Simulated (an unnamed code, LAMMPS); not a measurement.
**What do other settings change for Zn2+ FSI- in sulfolane and diethyl carbonate at 350 K (184 atoms)?**

Density of this cell: 1.15 g/cm³. The cell holds 184 atoms: 45 C, 33 O, 90 H, 9 S, 2 N, 4 F and 1 Zn. Its edges and angles: a = 13.278 Å, b = 13.278 Å, c = 13.278 Å, α = 90.0°, β = 90.0°, γ = 90.0°. 5 sulfolane, 5 diethyl carbonate, 1 Zn2+, 2 FSI- placed at random, at 1.15 g/cm³; overlaps pushed apart, then 10 ps at 550 K with divalent ions of Li, Roberts, Chakravorty and Merz (J. Chem. Theory Comput. 9, 2733 (2013)); MMFF94 bonds, angles, torsions, charges and radii (Halgren, J. Comput. Chem. 17, 490 (1996)) in harmonic and 12-6 forms; charges of ions scaled by 0.8. Snapshot after 30 ps at 350 K and fixed volume.

Geometry: as built.

Reference run: Kohn-Sham DFT, PBE+D3(BJ), PAW (set soft_2), plane waves (unnamed code), cutoff 420 eV, Γ point, fermi-dirac smearing of 0.05 eV.

```
r.m.s. force component                           : 1.093 eV/Å
pressure                                         : 2.679 GPa
gap (highest filled to lowest empty level) : 4.63 eV
SCF cycles                                       : 11
time                                             : 16 s on 8 threads of Intel Xeon Platinum 8375C at 2.90GHz (Ice Lake), shared host
```

Q: Estimate how much each variant changes the results, and its time and memory.
- own harder PAW set (1050 eV)
- dispersion D3(BJ)+ATM
- spin polarised
- support functions medium
- functional HSE06+D3(BJ)
- accuracy high

Differences are against the plane-wave reference (Kohn-Sham DFT, PBE+D3(BJ), PAW (set soft_2), plane waves), whose r.m.s. force component is 1.09 eV/Å. Energies are set beside the reference only for runs with its functional, potentials and electron count. Times are for 8 threads of Intel Xeon Platinum 8375C at 2.90GHz (Ice Lake), shared host. The reference's time includes ELF and grids, which some other runs skip.

```tsv
run	Δ force, r.m.s. (meV/Å)	share of r.m.s. force (%)	Δ energy (meV/atom)	Δ pressure (GPa)	Δ gap (eV)	cycles	time	host memory (GiB)
reference	-	-	-	-	-	11	16 s	3.5
own harder PAW set (1050 eV)	7.22	0.660	-	-0.0077	-0.0034	15	90 s	13
dispersion D3(BJ)+ATM	0.533	0.0487	-	0.0486	0	11	16 s	3.5
spin polarised §	0.014	0.0013	0	0	0	14	20 s	3.9
support functions medium	5.54	0.506	-4.33	-0.0262	3.0e-4	19	3 min	7.2
functional HSE06+D3(BJ)	339	31.0	-	-2.72	1.64	21	5 min	8.1
accuracy high	0.01	9.0e-4	0	0	0	14	19 s	3.8
```

§ No starting moments were typed, so this run doesn't test for magnetism.

Among the changes of functional, dispersion, potentials or spin set against this reference that can be judged, functional HSE06+D3(BJ) moves the forces most, by 339 meV/Å r.m.s. (31 %). Left aside, for changing more than the model or being in doubt: spin polarised (0.014 meV/Å). Among numerical settings the force difference runs from 0.01 meV/Å (accuracy high) to 5.5 meV/Å (support functions medium). At 184 atoms the run with support functions medium takes roughly 11 times the time of plane waves (whose run also made extra analyses, so the like-for-like ratio is larger), in 19 SCF cycles against 11. In energy the support functions at preset levels lie below plane waves at 420 eV. Their grid holds more waves than that cutoff, so part of the difference is likely the reference's own basis error. The gap changes by +1.64 eV with HSE06 (besides, the parameters of the dispersion term change with the functional). 

[Logs are printed without paths, hosts, clocks, repeated set-up lines and the standing remarks that a program may print on its own settings, such as how far it seeks lower states.]

[Hosts, paths, dates, database ids (printed as entryN), source tags and the programs' standing remarks are cut or masked in the printed files.]

[The MMFF94 radii named for the starting cell were scaled by 0.96; in molecules described by MMFF94, hydrogen bound to N, O or S took a small fixed 12-6 site in their place.]
